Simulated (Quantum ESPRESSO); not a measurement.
# GeS: valence-band photoemission, part 2 of 13

What would valence photoemission of GeS look like, and what sets its shape?

From the literature, measured:
- Band energy, separation of the valence valley along Gamma-Y from the VBM (magnitude, approximate): 0.5 eV (ARPES, 27 eV photons; freshly cleaved single crystal; 93 K; read off the ARPES map at a single photon energy (27 eV); out-of-plane dispersion shifts the bands). “Unraveling electronic structure of GeS through ARPES and its correlation with anisotropic optical and transport behavior”, 2024, arxiv:2405.14817.

Quantum ESPRESSO 7.5; DFT, PBE, plane waves, ultrasoft GBRV pseudopotentials, scalar-relativistic (the session's first sound run).

So far, gap on the k-mesh (eV): step 2 (the base run: self-consistent run) 1.13.

**3. The base run: levels for the DOS**

The levels for the density of states are solved on the fixed potential, without another SCF cycle.

The input, nscf.in:

```
&control
  calculation = 'nscf'
  prefix = 'pes'
  outdir = './tmp'
  pseudo_dir = './pp'
  verbosity = 'high'
/
&system
  ibrav = 0
  nat = 8
  ntyp = 2
  ecutwfc = 40.0
  ecutrho = 200.0
  occupations = 'smearing'
  nbnd = 60
  smearing = 'fd'
  degauss = 0.00147
/
&electrons
  conv_thr = 4.8e-08
  mixing_beta = 0.5
  electron_maxstep = 120
  diago_full_acc = .true.
/
ATOMIC_SPECIES
Ge 72.6300 ge_pbe_v1.4.uspp.F.UPF
S 32.0600 s_pbe_v1.4.uspp.F.UPF
CELL_PARAMETERS angstrom
 10.481000000 0.000000000 0.000000000
 0.000000000 3.646000000 0.000000000
 0.000000000 0.000000000 4.299000000
ATOMIC_POSITIONS crystal
Ge 0.877900000 0.750000000 0.872300000
Ge 0.622100000 0.250000000 0.372300000
Ge 0.377900000 0.750000000 0.627700000
Ge 0.122100000 0.250000000 0.127700000
S 0.150500000 0.750000000 0.497700000
S 0.349500000 0.250000000 0.997700000
S 0.650500000 0.750000000 0.002300000
S 0.849500000 0.250000000 0.502300000
K_POINTS automatic
4 10 8 0 0 0
```

Started as:

```bash
$ OMP_NUM_THREADS=1 mpirun -n 4 pw.x -nk 4 -in nscf.in > nscf.out
```

The program printed:

```text
[banner, memory and clock lines left out]
Program PWSCF v.7.5 starts

          URL

     Atomic positions and unit cell read from directory:
     ./tmp/pes.save/

     Message from routine setup:
     using ibrav=0 with symmetry is DISCOURAGED, use correct ibrav instead

     G-vector sticks info

     bravais-lattice index     =            0
     lattice parameter (alat)  =      19.8062  a.u.
     unit-cell volume          =    1108.6218 (a.u.)^3
     number of atoms/cell      =            8
     number of atomic types    =            2
     number of electrons       =        80.00
     number of Kohn-Sham states=           60
     kinetic-energy cutoff     =      40.0000  Ry
     charge density cutoff     =     200.0000  Ry
     Exchange-correlation=  SLA  PW   PBX  PBC
                           (   1   4   3   4   0   0   0)

     celldm(1)=  19.806220  celldm(2)=   0.000000  celldm(3)=   0.000000
     celldm(4)=   0.000000  celldm(5)=   0.000000  celldm(6)=   0.000000

     crystal axes: (cart. coord. in units of alat)
               a(1) = (   1.000000   0.000000   0.000000 )
               a(2) = (   0.000000   0.347868   0.000000 )
               a(3) = (   0.000000   0.000000   0.410171 )

     reciprocal axes: (cart. coord. in units 2 pi/alat)
               b(1) = (  1.000000  0.000000  0.000000 )
               b(2) = (  0.000000  2.874657  0.000000 )
               b(3) = (  0.000000  0.000000  2.438009 )

     PseudoPot. # 1 for Ge read from file:
     ./pp/ge_pbe_v1.4.uspp.F.UPF
     Pseudo is Ultrasoft + core correction, Zval = 14.0
     Generated by new atomic code, or converted to UPF format
     Using radial grid of  873 points,  6 beta functions with:
                l(1) =   0
                l(2) =   0
                l(3) =   1
                l(4) =   1
                l(5) =   2
                l(6) =   2
     Q(r) pseudized with  8 coefficients,  rinner =    1.400   1.400   1.400
                                                       1.400   1.400

     PseudoPot. # 2 for S  read from file:
     ./pp/s_pbe_v1.4.uspp.F.UPF
     Pseudo is Ultrasoft + core correction, Zval =  6.0
     Generated by new atomic code, or converted to UPF format
     Using radial grid of  907 points,  6 beta functions with:
                l(1) =   0
                l(2) =   0
                l(3) =   1
                l(4) =   1
                l(5) =   2
                l(6) =   2
     Q(r) pseudized with  8 coefficients,  rinner =    1.300   1.300   1.300
                                                       1.300   1.300

     atomic species   valence    mass     pseudopotential
     Ge               14.00    72.63000     Ge( 1.00)
     S                 6.00    32.06000     S ( 1.00)

      8 Sym. Ops., with inversion, found ( 6 have fractional translation)

                                    s                        frac. trans.

      isym =  1     identity

 cryst.   s( 1) = (     1          0          0      )
                  (     0          1          0      )
                  (     0          0          1      )

 cart.    s( 1) = (  1.0000000  0.0000000  0.0000000 )
                  (  0.0000000  1.0000000  0.0000000 )
                  (  0.0000000  0.0000000  1.0000000 )

      isym =  2     180 deg rotation - cart. axis [0,0,1]

 cryst.   s( 2) = (    -1          0          0      )    f =(  0.5000000 )
                  (     0         -1          0      )       (  0.0000000 )
                  (     0          0          1      )       ( -0.5000000 )

 cart.    s( 2) = ( -1.0000000  0.0000000  0.0000000 )    f =(  0.5000000 )
                  (  0.0000000 -1.0000000  0.0000000 )       (  0.0000000 )
                  (  0.0000000  0.0000000  1.0000000 )       ( -0.2050854 )

      isym =  3     180 deg rotation - cart. axis [0,1,0]

 cryst.   s( 3) = (    -1          0          0      )    f =(  0.0000000 )
                  (     0          1          0      )       ( -0.5000000 )
                  (     0          0         -1      )       (  0.0000000 )

 cart.    s( 3) = ( -1.0000000  0.0000000  0.0000000 )    f =(  0.0000000 )
                  (  0.0000000  1.0000000  0.0000000 )       ( -0.1739338 )
                  (  0.0000000  0.0000000 -1.0000000 )       (  0.0000000 )

      isym =  4     180 deg rotation - cart. axis [1,0,0]

 cryst.   s( 4) = (     1          0          0      )    f =(  0.5000000 )
                  (     0         -1          0      )       ( -0.5000000 )
                  (     0          0         -1      )       (  0.5000000 )

 cart.    s( 4) = (  1.0000000  0.0000000  0.0000000 )    f =(  0.5000000 )
                  (  0.0000000 -1.0000000  0.0000000 )       ( -0.1739338 )
                  (  0.0000000  0.0000000 -1.0000000 )       (  0.2050854 )

      isym =  5     inversion

 cryst.   s( 5) = (    -1          0          0      )
                  (     0         -1          0      )
                  (     0          0         -1      )

 cart.    s( 5) = ( -1.0000000  0.0000000  0.0000000 )
                  (  0.0000000 -1.0000000  0.0000000 )
                  (  0.0000000  0.0000000 -1.0000000 )

      isym =  6     inv. 180 deg rotation - cart. axis [0,0,1]

 cryst.   s( 6) = (     1          0          0      )    f =(  0.5000000 )
                  (     0          1          0      )       (  0.0000000 )
                  (     0          0         -1      )       (  0.5000000 )

 cart.    s( 6) = (  1.0000000  0.0000000  0.0000000 )    f =(  0.5000000 )
                  (  0.0000000  1.0000000  0.0000000 )       (  0.0000000 )
                  (  0.0000000  0.0000000 -1.0000000 )       (  0.2050854 )

      isym =  7     inv. 180 deg rotation - cart. axis [0,1,0]

 cryst.   s( 7) = (     1          0          0      )    f =(  0.0000000 )
                  (     0         -1          0      )       ( -0.5000000 )
                  (     0          0          1      )       (  0.0000000 )

 cart.    s( 7) = (  1.0000000  0.0000000  0.0000000 )    f =(  0.0000000 )
                  (  0.0000000 -1.0000000  0.0000000 )       ( -0.1739338 )
                  (  0.0000000  0.0000000  1.0000000 )       (  0.0000000 )

      isym =  8     inv. 180 deg rotation - cart. axis [1,0,0]

 cryst.   s( 8) = (    -1          0          0      )    f =(  0.5000000 )
                  (     0          1          0      )       ( -0.5000000 )
                  (     0          0          1      )       ( -0.5000000 )

 cart.    s( 8) = ( -1.0000000  0.0000000  0.0000000 )    f =(  0.5000000 )
                  (  0.0000000  1.0000000  0.0000000 )       ( -0.1739338 )
                  (  0.0000000  0.0000000  1.0000000 )       ( -0.2050854 )

[...]
0.0000   0.0000   0.0000   0.0000

          k = 0.0000 0.0000 0.3048 (  4701 PWs)   bands (ev):

   -16.8945 -16.8902 -16.8868 -16.8837 -16.8827 -16.8808 -16.8805 -16.8787
   -16.8571 -16.8565 -16.8535 -16.8508 -16.8503 -16.8497 -16.8358 -16.8332
[...]
15.6520  16.1596  16.9784  17.0278

     occupation numbers
[...]
0.0000   0.0000   0.0000   0.0000

          k = 0.0000 0.0000 0.6095 (  4722 PWs)   bands (ev):

[...]
15.9095  15.9756  17.3448  17.3755

     occupation numbers
[...]
0.0000   0.0000   0.0000   0.0000

          k = 0.0000 0.0000 0.9143 (  4710 PWs)   bands (ev):

[...]
16.2534  16.4204  17.2622  17.7666

     occupation numbers
[...]
0.0000   0.0000   0.0000   0.0000

          k = 0.0000 0.0000-1.2190 (  4716 PWs)   bands (ev):

[...]
16.8432  16.8432  16.9538  16.9538

     occupation numbers
[...]
0.0000   0.0000   0.0000   0.0000

          k = 0.0000 0.2875 0.0000 (  4748 PWs)   bands (ev):

[...]
15.2688  16.3707  16.9737  17.0352

     occupation numbers
[...]
0.0000   0.0000   0.0000   0.0000

          k = 0.0000 0.2875 0.3048 (  4721 PWs)   bands (ev):

[...]
15.3914  16.5154  16.9028  17.0315

     occupation numbers
[...]
0.0000   0.0000   0.0000   0.0000

          k = 0.0000 0.2875 0.6095 (  4709 PWs)   bands (ev):

[...]
15.9007  16.6270  16.9974  17.2853

     occupation numbers
[...]
0.0000   0.0000   0.0000   0.0000

          k = 0.0000 0.2875 0.9143 (  4735 PWs)   bands (ev):

[...]
occupation numbers
[...]
k = 0.0000 0.2875-1.2190 (  4722 PWs)   bands (ev):

[...]
occupation numbers
[...]
k = 0.0000 0.5749 0.0000 (  4742 PWs)   bands (ev):

[...]
occupation numbers
[...]
k = 0.0000 0.5749 0.3048 (  4734 PWs)   bands (ev):

[...]
occupation numbers
[...]
k = 0.0000 0.5749 0.6095 (  4729 PWs)   bands (ev):

[...]
occupation numbers
[...]
k = 0.0000 0.5749 0.9143 (  4737 PWs)   bands (ev):

[...]
occupation numbers
[...]
k = 0.0000 0.5749-1.2190 (  4718 PWs)   bands (ev):

[...]
occupation numbers
[...]
k = 0.0000 0.8624 0.0000 (  4726 PWs)   bands (ev):

[...]
occupation numbers
[...]
k = 0.0000 0.8624 0.3048 (  4743 PWs)   bands (ev):

[...]
k = 0.0000 0.8624 0.6095 (  4750 PWs)   bands (ev):

[...]
k = 0.0000 0.8624 0.9143 (  4743 PWs)   bands (ev):

[...]
k = 0.0000 0.8624-1.2190 (  4734 PWs)   bands (ev):

[...]
k = 0.0000 1.1499-1.2190 (  4748 PWs)   bands (ev):

[...]
k = 0.0000-1.4373 0.0000 (  4746 PWs)   bands (ev):

[...]
k = 0.0000-1.4373 0.3048 (  4728 PWs)   bands (ev):

[...]
k = 0.0000-1.4373 0.6095 (  4754 PWs)   bands (ev):

[...]
k = 0.0000-1.4373 0.9143 (  4756 PWs)   bands (ev):

[...]
k = 0.0000-1.4373-1.2190 (  4764 PWs)   bands (ev):

[...]
k = 0.2500 0.0000-1.2190 (  4740 PWs)   bands (ev):

[...]
k = 0.2500 0.2875-1.2190 (  4732 PWs)   bands (ev):

[...]
k = 0.2500 0.5749-1.2190 (  4736 PWs)   bands (ev):

[...]
k = 0.2500 0.8624 0.0000 (  4744 PWs)   bands (ev):

[...]
k = 0.2500 0.8624 0.3048 (  4743 PWs)   bands (ev):

[...]
k = 0.2500 0.8624 0.6095 (  4738 PWs)   bands (ev):

[...]
k = 0.2500 0.8624 0.9143 (  4752 PWs)   bands (ev):

[...]
k = 0.2500 0.8624-1.2190 (  4748 PWs)   bands (ev):

[...]
k = 0.2500 1.1499 0.0000 (  4746 PWs)   bands (ev):

[...]
k = 0.2500 1.1499 0.3048 (  4737 PWs)   bands (ev):

[...]
k = 0.2500 1.1499 0.6095 (  4742 PWs)   bands (ev):

[...]
k = 0.2500 1.1499 0.9143 (  4758 PWs)   bands (ev):

[...]
k = 0.2500 1.1499-1.2190 (  4750 PWs)   bands (ev):

[...]
k = 0.2500-1.4373 0.0000 (  4724 PWs)   bands (ev):

[...]
k = 0.2500-1.4373 0.3048 (  4742 PWs)   bands (ev):

[...]
k = 0.2500-1.4373 0.6095 (  4736 PWs)   bands (ev):

[...]
k = 0.2500-1.4373 0.9143 (  4756 PWs)   bands (ev):

[...]
k = 0.2500-1.4373-1.2190 (  4760 PWs)   bands (ev):

[...]
k =-0.5000 0.0000 0.0000 (  4744 PWs)   bands (ev):

[...]
k =-0.5000 0.0000 0.3048 (  4718 PWs)   bands (ev):

[...]
k =-0.5000 0.0000 0.6095 (  4712 PWs)   bands (ev):

[...]
k =-0.5000 0.0000 0.9143 (  4732 PWs)   bands (ev):

[...]
k =-0.5000 0.0000-1.2190 (  4724 PWs)   bands (ev):

[...]
k =-0.5000 0.2875 0.0000 (  4718 PWs)   bands (ev):

[...]
k =-0.5000 0.2875 0.3048 (  4706 PWs)   bands (ev):

[...]
k =-0.5000 0.2875 0.6095 (  4732 PWs)   bands (ev):

[...]
k =-0.5000 0.2875 0.9143 (  4720 PWs)   bands (ev):

[...]
occupation numbers
[...]
k =-0.5000 0.2875-1.2190 (  4744 PWs)   bands (ev):

[...]
occupation numbers
[...]
k =-0.5000 0.5749 0.0000 (  4740 PWs)   bands (ev):

[...]
occupation numbers
[...]
k =-0.5000 0.5749 0.3048 (  4736 PWs)   bands (ev):

[...]
occupation numbers
[...]
k =-0.5000 0.5749 0.6095 (  4736 PWs)   bands (ev):

[...]
occupation numbers
[...]
0.0000   0.0000   0.0000   0.0000

          k =-0.5000 0.5749 0.9143 (  4740 PWs)   bands (ev):

[...]
16.6695  16.6695  17.2370  17.2370

     occupation numbers
[...]
0.0000   0.0000   0.0000   0.0000

          k =-0.5000 0.5749-1.2190 (  4736 PWs)   bands (ev):

[...]
16.8290  16.8290  17.5610  17.5610

     occupation numbers
[...]
0.0000   0.0000   0.0000   0.0000

          k =-0.5000 0.8624 0.0000 (  4762 PWs)   bands (ev):

[...]
16.1918  16.1918  17.4884  17.4884

     occupation numbers
     1.0000   1.0000   1.0000   1.0000   1.0000   1.0000   1.0000   1.0000
     1.0000   1.0000   1.0000   1.0000   1.0000   1.0000   1.0000   1.0000
     1.0000   1.0000   1.0000   1.0000   1.0000   1.0000   1.0000   1.0000
     1.0000   1.0000   1.0000   1.0000   1.0000   1.0000   1.0000   1.0000
     1.0000   1.0000   1.0000   1.0000   1.0000   1.0000   1.0000   1.0000
     0.0000   0.0000   0.0000   0.0000   0.0000   0.0000   0.0000   0.0000
     0.0000   0.0000   0.0000   0.0000   0.0000   0.0000   0.0000   0.0000
     0.0000   0.0000   0.0000   0.0000

          k =-0.5000 0.8624 0.3048 (  4746 PWs)   bands (ev):

   -16.8889 -16.8889 -16.8867 -16.8867 -16.8801 -16.8801 -16.8772 -16.8772
   -16.8560 -16.8560 -16.8549 -16.8549
```

Wall time 2.1 min (4 MPI ranks of Arm Neoverse V1, shared host); 8.3 min of CPU time.

Numbers from this step:

* Fermi energy: 8.200 eV

(Continued in part 3 of 13.)

[Logs are printed without paths, hosts, clocks, repeated set-up lines and the standing remarks that a program may print on its own settings, such as how far it seeks lower states.]

[Hosts, paths, dates, database ids (printed as entryN), source tags and the programs' standing remarks are cut or masked in the printed files.]

[Maps of the electrostatic potential energy from the unnamed code leave out the sawtooth potential of an applied field or a dipole correction, so their vacuum need not be flat; work functions include it.]

[Peak lists hold at most the 14 tallest peaks of each spectrum; further lines can be left out.]
